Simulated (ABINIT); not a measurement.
# Beyond one shot: BAs (F-43m), part 2 of 3

Wanted: G0W0 and self-consistent gaps of BAs (F-43m), with the cost of the cycles.

ABINIT 10.8.3; PBE and many-body steps on it, plane waves. Known limits of the many-body steps: not at the basis limit; no spin-orbit coupling; coarse k mesh.

So far. Step 4 (G0W0): The gap on the mesh goes from 1.45 eV to 1.91 eV, a correction of +0.46 eV. Step 5 (Self-consistent COHSEX, cycle 1): Against G0W0 in ABINIT (4×4×4 mesh, 74 bands, screening to 163.3 eV, Godby-Needs plasmon pole), the gap moves by +0.704 eV.

## 6. Screening, 4×4×4 mesh, 74 bands, screening to 163.3 eV

This step: RPA screening on PBE, plane waves, norm-conserving pseudopotentials.

run.abi reads:

```
acell 3*1.0 Angstrom
rprim 
  -0.000000000000 2.388500000000 2.388500000000
  2.388500000000 -0.000000000000 2.388500000000
  2.388500000000 2.388500000000 -0.000000000000
ntypat 2
znucl 5 33
natom 2
typat 1 2
xred 
  0.000000000000 0.000000000000 0.000000000000
  0.250000000000 0.250000000000 0.250000000000
pp_dirpath "pseudos"
pseudos "B.upf, As.upf"
ecut 44
ngkpt 4 4 4
nshiftk 1
shiftk 0 0 0
kptopt 1
chksymbreak 0
istwfk *1
occopt 1
irdwfk 1
optdriver 3
nband 74
ecuteps 6
inclvkb 2
awtr 1
symchi 1
gwcalctyp 27
nfreqre 1
nfreqim 0
mbpt_sciss 1.416 eV
nqptdm 1
qptdm 
  0 0 0
indata_prefix "in"
outdata_prefix "out"
tmpdata_prefix "tmp"
```

On the command line:

```sh
$ OMP_NUM_THREADS=1 mpirun -n 4 abinit run.abi > log
```

The log of the run:

```text
.Version 10.8.3 of ABINIT. v10.8.2 released Aug 2026.

 Symmetries : space group F-4 3 m (#216); Bravais cF (face-center cubic)
[... echo of the input left out ...]
== DATASET  1 ==================================================================
-   mpi_nproc: 4, omp_nthreads: 1 (-1 if OMP is not activated)

--- !DatasetInfo
iteration_state: {dtset: 1, }
dimensions: {natom: 2, nkpt: 8, mband: 74, nsppol: 1, nspinor: 1, nspden: 1, mpw: 2637, }
cutoff_energies: {ecut:  44.0, pawecutdg:  -1.0, }
electrons: {nelect:   2.60000000E+01, charge:   0.00000000E+00, occopt:   1.00000000E+00, tsmear:   1.00000000E-02, }

 SCREENING: Calculation of the susceptibility and dielectric matrices

 Based on a program developped by R.W. Godby, V. Olevano, G. Onida, and L. Reining.
 Incorporated in ABINIT by V. Olevano, G.-M. Rignanese, and M. Torrent.
.Using double precision arithmetic ; gwpc =  8

[... cell and pseudopotentials left out ...]
--------------------------------------------------------------------------------

 ==== K-mesh for the wavefunctions ====
 Number of points in the irreducible wedge :     8
[... list of points left out ...]
 Together with 24 symmetry operations and time-reversal symmetry
 yields    64 points in the full Brillouin Zone.

 ==== Q-mesh for the screening function ====
 Number of points in the irreducible wedge :     8
[... list of points left out ...]
 Together with 24 symmetry operations and time-reversal symmetry
 yields    64 points in the full Brillouin Zone.

 setmesh: FFT mesh size selected  =    25x   25x   25
          total number of points  =        15625

 vcoul_init : cutoff-mode = AUXILIARY_FUNCTION
 q-points for optical limit:   1
     1)      0.000010    0.000020    0.000030

 Dielectric matrix will be calculated only for some
 selected q points provided by the user through the input variables
 nqptdm and qptdm

- screening: taking advantage of time-reversal symmetry
- Maximum band index for partially occupied states nbvw = 13
- Remaining bands to be divided among processors   nbcw = 61
- Number of bands treated by each node ~15

 rdqps: reading QP wavefunctions of the previous step
        looking for file in_QPS
 file not found, 1st iteration initialized with KS eigenelements

 screening : performing a first self-consistency
 update of the energies in W by a scissor operator
 applying a scissor operator of [eV] :   1.416

 Number of electrons calculated from density =   26.0000; Expected =   26.0000
 average of density, n =  0.141374
 r_s =    1.1908
 omega_plasma =   36.2695 [eV]

 calculating chi0 at frequencies [eV] :
  1    0.000000E+00    0.000000E+00

--------------------------------------------------------------------------------
  q-point number  1        q = ( 0.000000, 0.000000, 0.000000) [r.l.u.]
--------------------------------------------------------------------------------
[... chi0 elements left out ...]
 For q-point:  0.000010 0.000020 0.000030
  dielectric constant =  11.2399
  dielectric constant without local fields =  12.1275

  Average fulfillment of the sum rule on Im[epsilon] for q-point    1 :     41.51  [%]
[... wings left out ...]
== END DATASET(S) ==============================================================
================================================================================

 -outvars: echo values of variables after computation  --------
           etotal      0.0000000000E+00
            nband          74
             nkpt           8
          spgroup         216
 [... the other variables as echoed above ...]

 Calculation completed.
```

It took 3.8 s on 4 MPI ranks of Arm Neoverse V1, shared host; peak memory 0.45 GiB.

Numbers from this step:

- ε∞ with local fields, on this mesh, along the program's q direction: 11.24
- the same without local fields: 12.13
- plasma frequency: 36.27 eV
- plane waves in the screening matrix: 137

This screening uses the functional's bands under a rigid shift, the mean opening of the cycle before.

## 7. Screening, 4×4×4 mesh, 74 bands, screening to 163.3 eV

This step: RPA screening on PBE from quasiparticle energies and orbitals, plane waves, norm-conserving pseudopotentials.

run.abi: that of step 6 with these lines changed.

```diff
@@ -32,6 +32,12 @@
 nfreqim 0
-mbpt_sciss 1.416 eV
-nqptdm 1
+irdqps 1
+nqptdm 7
 qptdm 
-  0 0 0
+  0.2500000000 0.0000000000 0.0000000000
+  0.5000000000 0.0000000000 0.0000000000
+  0.2500000000 0.2500000000 0.0000000000
+  0.5000000000 0.2500000000 0.0000000000
+  -0.2500000000 0.2500000000 0.0000000000
+  0.5000000000 0.5000000000 0.0000000000
+  -0.2500000000 0.5000000000 0.2500000000
 indata_prefix "in"
```

mrgscr.stdin reads:

```
2
merged
q0_SCR
out_SCR
1
```

On the command line:

```sh
$ OMP_NUM_THREADS=1 mpirun -n 4 abinit run.abi > log; mrgscr < mrgscr.stdin
```

The log of the run:

```text
.Version 10.8.3 of ABINIT. v10.8.2 released Aug 2026.

 Symmetries : space group F-4 3 m (#216); Bravais cF (face-center cubic)
[... echo of the input left out ...]
== DATASET  1 ==================================================================
-   mpi_nproc: 4, omp_nthreads: 1 (-1 if OMP is not activated)

--- !DatasetInfo
iteration_state: {dtset: 1, }
dimensions: {natom: 2, nkpt: 8, mband: 74, nsppol: 1, nspinor: 1, nspden: 1, mpw: 2637, }
cutoff_energies: {ecut:  44.0, pawecutdg:  -1.0, }
[...]
q-point number  1        q = ( 0.250000, 0.000000, 0.000000) [r.l.u.]
--------------------------------------------------------------------------------
[... chi0 elements left out ...]
  Average fulfillment of the sum rule on Im[epsilon] for q-point    2 :     50.79  [%]

--------------------------------------------------------------------------------
  q-point number  2        q = ( 0.500000, 0.000000, 0.000000) [r.l.u.]
--------------------------------------------------------------------------------
[... chi0 elements left out ...]
  Average fulfillment of the sum rule on Im[epsilon] for q-point    3 :     46.82  [%]

 [... 5 further q-points ...]
```

It took 9.6 s on 4 MPI ranks; peak memory 0.51 GiB; 38 s of CPU time.

This step gave:

```
plasma frequency                    : 36.27 eV
plane waves in the screening matrix : 137
```

This screening reads the quasiparticle levels of the cycle before.

## 8. Self-consistent COHSEX, cycle 2

The corrected levels of the last cycle go back in.

This step: self-consistent COHSEX on PBE, plane waves, norm-conserving pseudopotentials.

run.abi: that of step 7 with these lines changed.

```diff
@@ -23,14 +23,10 @@
 irdwfk 1
-optdriver 3
+optdriver 4
 nband 74
-ecuteps 6
-inclvkb 2
-awtr 1
-symchi 1
 gwcalctyp 27
-nfreqre 1
-nfreqim 0
-irdqps 1
-nqptdm 7
-qptdm 
+ecutsigx 44
+symsigma 0
+nkptgw 8
+kptgw 
+  0.0000000000 0.0000000000 0.0000000000
   0.2500000000 0.0000000000 0.0000000000
@@ -42,2 +38,15 @@
   -0.2500000000 0.5000000000 0.2500000000
+bdgw 
+  11 23
+  11 23
+  11 23
+  11 23
+  11 23
+  11 23
+  11 23
+  11 23
+ecuteps 6
+irdscr 1
+irdqps 1
+rhoqpmix 0.3
 indata_prefix "in"
```

On the command line:

```sh
$ OMP_NUM_THREADS=1 mpirun -n 4 abinit run.abi > log
```

The log of the run:

```text
.Version 10.8.3 of ABINIT. v10.8.2 released Aug 2026.

 Symmetries : space group F-4 3 m (#216); Bravais cF (face-center cubic)
[... echo of the input left out ...]
== DATASET  1 ==================================================================
-   mpi_nproc: 4, omp_nthreads: 1 (-1 if OMP is not activated)

--- !DatasetInfo
iteration_state: {dtset: 1, }
dimensions: {natom: 2, nkpt: 8, mband: 74, nsppol: 1, nspinor: 1, nspden: 1, mpw: 2637, }
cutoff_energies: {ecut:  44.0, pawecutdg:  -1.0, }
[...]
.  kptgw no:  3; Maximum DeltaE = (   0.357   0.000) for band index:  8
[...]
.  kptgw no:  7; Maximum DeltaE = (   0.363   0.000) for band index:  8
.  kptgw no:  8; Maximum DeltaE = (   0.349  -0.000) for band index:  8

== END DATASET(S) ==============================================================
================================================================================

 -outvars: echo values of variables after computation  --------
           etotal      0.0000000000E+00
            nband          74
             nkpt           8
          spgroup         216
 [... the other variables as echoed above ...]

 Calculation completed.
```

The job ended after 35 s (4 MPI ranks; peak memory 0.94 GiB).

This step gave:

| Quantity | Value |
| --- | --- |
| quasiparticle gap on the mesh | 2.821 eV |
| gap of the density functional on the mesh | 1.453 eV |
| k of the valence top | 0, 0, 0 |
| k of the conduction bottom | 0.5, 0.5, 0 |
| least direct quasiparticle gap on the computed points | 4.904 eV |

Against the cycle before, the gap moves by +0.205 eV.

## 9. Screening, 4×4×4 mesh, 74 bands, screening to 163.3 eV

This step: RPA screening on PBE, plane waves, norm-conserving pseudopotentials.

run.abi reads:

```
acell 3*1.0 Angstrom
rprim 
  -0.000000000000 2.388500000000 2.388500000000
  2.388500000000 -0.000000000000 2.388500000000
  2.388500000000 2.388500000000 -0.000000000000
ntypat 2
znucl 5 33
natom 2
typat 1 2
xred 
  0.000000000000 0.000000000000 0.000000000000
  0.250000000000 0.250000000000 0.250000000000
pp_dirpath "pseudos"
pseudos "B.upf, As.upf"
ecut 44
ngkpt 4 4 4
nshiftk 1
shiftk 0 0 0
kptopt 1
chksymbreak 0
istwfk *1
occopt 1
irdwfk 1
optdriver 3
nband 74
ecuteps 6
inclvkb 2
awtr 1
symchi 1
gwcalctyp 27
nfreqre 1
nfreqim 0
mbpt_sciss 1.649 eV
nqptdm 1
qptdm 
  0 0 0
indata_prefix "in"
outdata_prefix "out"
tmpdata_prefix "tmp"
```

The log of the run:

```text
.Version 10.8.3 of ABINIT. v10.8.2 released Aug 2026.

 Symmetries : space group F-4 3 m (#216); Bravais cF (face-center cubic)
[... echo of the input left out ...]
== DATASET  1 ==================================================================
-   mpi_nproc: 4, omp_nthreads: 1 (-1 if OMP is not activated)

--- !DatasetInfo
iteration_state: {dtset: 1, }
dimensions: {natom: 2, nkpt: 8, mband: 74, nsppol: 1, nspinor: 1, nspden: 1, mpw: 2637, }
cutoff_energies: {ecut:  44.0, pawecutdg:  -1.0, }
[...]
[... chi0 elements left out ...]
 For q-point:  0.000010 0.000020 0.000030
  dielectric constant =  10.9014
  dielectric constant without local fields =  11.7413

  Average fulfillment of the sum rule on Im[epsilon] for q-point    1 :     41.73  [%]
[... wings left out ...]
== END DATASET(S) ==============================================================
================================================================================

 -outvars: echo values of variables after computation  --------
           etotal      0.0000000000E+00
            nband          74
             nkpt           8
          spgroup         216
 [... the other variables as echoed above ...]

 Calculation completed.
```

Run time: 3.7 s. Hardware: 4 MPI ranks; peak memory 0.45 GiB; 15 s of CPU time.

Numbers from this step:

```yaml
eps_infinity_with_local_fields_on_this_mesh_along_the_program_s_q_direction: 10.90
the_same_without_local_fields: 11.74
plasma_frequency: 36.27 eV
plane_waves_in_the_screening_matrix: 137
```

This screening uses the functional's bands under a rigid shift, the mean opening of the cycle before.

## 10. Screening, 4×4×4 mesh, 74 bands, screening to 163.3 eV

This step: RPA screening on PBE from quasiparticle energies and orbitals, plane waves, norm-conserving pseudopotentials.

run.abi: that of step 9 with these lines changed.

```diff
@@ -32,6 +32,12 @@
 nfreqim 0
-mbpt_sciss 1.649 eV
-nqptdm 1
+irdqps 1
+nqptdm 7
 qptdm 
-  0 0 0
+  0.2500000000 0.0000000000 0.0000000000
+  0.5000000000 0.0000000000 0.0000000000
+  0.2500000000 0.2500000000 0.0000000000
+  0.5000000000 0.2500000000 0.0000000000
+  -0.2500000000 0.2500000000 0.0000000000
+  0.5000000000 0.5000000000 0.0000000000
+  -0.2500000000 0.5000000000 0.2500000000
 indata_prefix "in"
```

mrgscr.stdin is that of step 7.

On the command line:

```sh
$ OMP_NUM_THREADS=1 mpirun -n 4 abinit run.abi > log; mrgscr < mrgscr.stdin
```

The log of the run:

```text
.Version 10.8.3 of ABINIT. v10.8.2 released Aug 2026.

 Symmetries : space group F-4 3 m (#216); Bravais cF (face-center cubic)
[... echo of the input left out ...]
== DATASET  1 ==================================================================
-   mpi_nproc: 4, omp_nthreads: 1 (-1 if OMP is not activated)

--- !DatasetInfo
iteration_state: {dtset: 1, }
dimensions: {natom: 2, nkpt: 8, mband: 74, nsppol: 1, nspinor: 1, nspden: 1, mpw: 2637, }
cutoff_energies: {ecut:  44.0, pawecutdg:  -1.0, }
[...]
q-point number  1        q = ( 0.250000, 0.000000, 0.000000) [r.l.u.]
--------------------------------------------------------------------------------
[... chi0 elements left out ...]
  Average fulfillment of the sum rule on Im[epsilon] for q-point    2 :     51.27  [%]

--------------------------------------------------------------------------------
  q-point number  2        q = ( 0.500000, 0.000000, 0.000000) [r.l.u.]
--------------------------------------------------------------------------------
[... chi0 elements left out ...]
  Average fulfillment of the sum rule on Im[epsilon] for q-point    3 :     47.11  [%]

 [... 5 further q-points ...]
```

Wall time 9.5 s (4 MPI ranks); peak memory 0.51 GiB; 38 s of CPU time.

Numbers from this step:

| Item | Value |
| --- | --- |
| plasma frequency | 36.27 eV |
| plane waves in the screening matrix | 137 |

This screening reads the quasiparticle levels of the cycle before.

## 11. Self-consistent COHSEX, cycle 3

This step: self-consistent COHSEX on PBE, plane waves, norm-conserving pseudopotentials.

run.abi: that of step 10 with these lines changed.

```diff
@@ -23,14 +23,10 @@
 irdwfk 1
-optdriver 3
+optdriver 4
 nband 74
-ecuteps 6
-inclvkb 2
-awtr 1
-symchi 1
 gwcalctyp 27
-nfreqre 1
-nfreqim 0
-irdqps 1
-nqptdm 7
-qptdm 
+ecutsigx 44
+symsigma 0
+nkptgw 8
+kptgw 
+  0.0000000000 0.0000000000 0.0000000000
   0.2500000000 0.0000000000 0.0000000000
@@ -42,2 +38,15 @@
   -0.2500000000 0.5000000000 0.2500000000
+bdgw 
+  11 23
+  11 23
+  11 23
+  11 23
+  11 23
+  11 23
+  11 23
+  11 23
+ecuteps 6
+irdscr 1
+irdqps 1
+rhoqpmix 0.3
 indata_prefix "in"
```

On the command line:

```sh
$ OMP_NUM_THREADS=1 mpirun -n 4 abinit run.abi > log
```

The log of the run:

```text
.Version 10.8.3 of ABINIT. v10.8.2 released Aug 2026.

 Symmetries : space group F-4 3 m (#216); Bravais cF (face-center cubic)
[... echo of the input left out ...]
== DATASET  1 ==================================================================
-   mpi_nproc: 4, omp_nthreads: 1 (-1 if OMP is not activated)

--- !DatasetInfo
iteration_state: {dtset: 1, }
dimensions: {natom: 2, nkpt: 8, mband: 74, nsppol: 1, nspinor: 1, nspden: 1, mpw: 2637, }
cutoff_energies: {ecut:  44.0, pawecutdg:  -1.0, }
[...]
.  kptgw no:  6; Maximum DeltaE = (   0.059   0.000) for band index:  6
.  kptgw no:  7; Maximum DeltaE = (   0.047  -0.000) for band index:  8
.  kptgw no:  8; Maximum DeltaE = (   0.056   0.000) for band index:  8

== END DATASET(S) ==============================================================
================================================================================

 -outvars: echo values of variables after computation  --------
           etotal      0.0000000000E+00
            nband          74
             nkpt           8
          spgroup         216
 [... the other variables as echoed above ...]

 Calculation completed.
```

The job ended after 35 s (4 MPI ranks; peak memory 0.94 GiB).

This step gave:

```yaml
quasiparticle_gap_on_the_mesh: 2.823 eV
gap_of_the_density_functional_on_the_mesh: 1.453 eV
k_of_the_valence_top: 0, 0, 0
k_of_the_conduction_bottom: 0.5, 0.5, 0
least_direct_quasiparticle_gap_on_the_computed_points: 4.914 eV
```

Against the cycle before, the gap moves by +0.002 eV.

## 12. Screening, 4×4×4 mesh, 74 bands, screening to 163.3 eV

This step: RPA screening on PBE, plane waves, norm-conserving pseudopotentials.

run.abi reads:

```
acell 3*1.0 Angstrom
rprim 
  -0.000000000000 2.388500000000 2.388500000000
  2.388500000000 -0.000000000000 2.388500000000
  2.388500000000 2.388500000000 -0.000000000000
ntypat 2
znucl 5 33
natom 2
typat 1 2
xred 
  0.000000000000 0.000000000000 0.000000000000
  0.250000000000 0.250000000000 0.250000000000
pp_dirpath "pseudos"
pseudos "B.upf, As.upf"
ecut 44
ngkpt 4 4 4
nshiftk 1
shiftk 0 0 0
kptopt 1
chksymbreak 0
istwfk *1
occopt 1
irdwfk 1
optdriver 3
nband 74
ecuteps 6
inclvkb 2
awtr 1
symchi 1
gwcalctyp 27
nfreqre 1
nfreqim 0
mbpt_sciss 1.678 eV
nqptdm 1
qptdm 
  0 0 0
indata_prefix "in"
outdata_prefix "out"
tmpdata_prefix "tmp"
```

The log of the run:

```text
.Version 10.8.3 of ABINIT. v10.8.2 released Aug 2026.

 Symmetries : space group F-4 3 m (#216); Bravais cF (face-center cubic)
[... echo of the input left out ...]
== DATASET  1 ==================================================================
-   mpi_nproc: 4, omp_nthreads: 1 (-1 if OMP is not activated)

--- !DatasetInfo
iteration_state: {dtset: 1, }
dimensions: {natom: 2, nkpt: 8, mband: 74, nsppol: 1, nspinor: 1, nspden: 1, mpw: 2637, }
cutoff_energies: {ecut:  44.0, pawecutdg:  -1.0, }
[...]
[... chi0 elements left out ...]
 For q-point:  0.000010 0.000020 0.000030
  dielectric constant =  10.8609
  dielectric constant without local fields =  11.6952

  Average fulfillment of the sum rule on Im[epsilon] for q-point    1 :     41.76  [%]
[... wings left out ...]
== END DATASET(S) ==============================================================
================================================================================

 -outvars: echo values of variables after computation  --------
           etotal      0.0000000000E+00
            nband          74
             nkpt           8
          spgroup         216
 [... the other variables as echoed above ...]

 Calculation completed.
```

Run time: 3.8 s. Hardware: 4 MPI ranks; peak memory 0.45 GiB.

This step gave:

```
ε∞ with local fields, on this mesh, along the program's q direction : 10.86
the same without local fields                                       : 11.70
plasma frequency                                                    : 36.27 eV
plane waves in the screening matrix                                 : 137
```

This screening uses the functional's bands under a rigid shift, the mean opening of the cycle before.

## 13. Screening, 4×4×4 mesh, 74 bands, screening to 163.3 eV

This step: RPA screening on PBE from quasiparticle energies and orbitals, plane waves, norm-conserving pseudopotentials.

run.abi: that of step 12 with these lines changed.

```diff
@@ -32,6 +32,12 @@
 nfreqim 0
-mbpt_sciss 1.678 eV
-nqptdm 1
+irdqps 1
+nqptdm 7
 qptdm 
-  0 0 0
+  0.2500000000 0.0000000000 0.0000000000
+  0.5000000000 0.0000000000 0.0000000000
+  0.2500000000 0.2500000000 0.0000000000
+  0.5000000000 0.2500000000 0.0000000000
+  -0.2500000000 0.2500000000 0.0000000000
+  0.5000000000 0.5000000000 0.0000000000
+  -0.2500000000 0.5000000000 0.2500000000
 indata_prefix "in"
```

mrgscr.stdin is that of step 10.

On the command line:

```sh
$ OMP_NUM_THREADS=1 mpirun -n 4 abinit run.abi > log; mrgscr < mrgscr.stdin
```

The log of the run:

```text
.Version 10.8.3 of ABINIT. v10.8.2 released Aug 2026.

 Symmetries : space group F-4 3 m (#216); Bravais cF (face-center cubic)
[... echo of the input left out ...]
== DATASET  1 ==================================================================
-   mpi_nproc: 4, omp_nthreads: 1 (-1 if OMP is not activated)

--- !DatasetInfo
iteration_state: {dtset: 1, }
dimensions: {natom: 2, nkpt: 8, mband: 74, nsppol: 1, nspinor: 1, nspden: 1, mpw: 2637, }
cutoff_energies: {ecut:  44.0, pawecutdg:  -1.0, }
[...]
q-point number  1        q = ( 0.250000, 0.000000, 0.000000) [r.l.u.]
--------------------------------------------------------------------------------
[... chi0 elements left out ...]
  Average fulfillment of the sum rule on Im[epsilon] for q-point    2 :     51.33  [%]

--------------------------------------------------------------------------------
  q-point number  2        q = ( 0.500000, 0.000000, 0.000000) [r.l.u.]
--------------------------------------------------------------------------------
[... chi0 elements left out ...]
  Average fulfillment of the sum rule on Im[epsilon] for q-point    3 :     47.15  [%]

 [... 5 further q-points ...]
```

The job ended after 9.7 s (4 MPI ranks; peak memory 0.51 GiB).

Numbers from this step:

```
plasma frequency                    : 36.27 eV
plane waves in the screening matrix : 137
```

This screening reads the quasiparticle levels of the cycle before.

(Part 2 of 3 ends here.)

[Paths, hosts, dates, memory and timing lines, banners, echoed tables and standing remarks are left out of the program output.]

[Logs are printed without paths, hosts, clocks, repeated set-up lines and the standing remarks that a program may print on its own settings, such as how far it seeks lower states.]

[Runs of the session that timed out or met a known fault of the program may be left out.]

[Hosts, paths, dates, database ids (printed as entryN), source tags and the programs' standing remarks are cut or masked in the printed files.]

[G0W0 gaps are taken among the corrected bands and points alone; a level outside them can change the order at an edge.]

[Where the unnamed code stands beside ABINIT at settings called matched, ABINIT's density can come from a denser mesh and the files from another edition; pairs whose starting gaps differed by over 0.03 eV were left out, so agreement reads better than it is.]
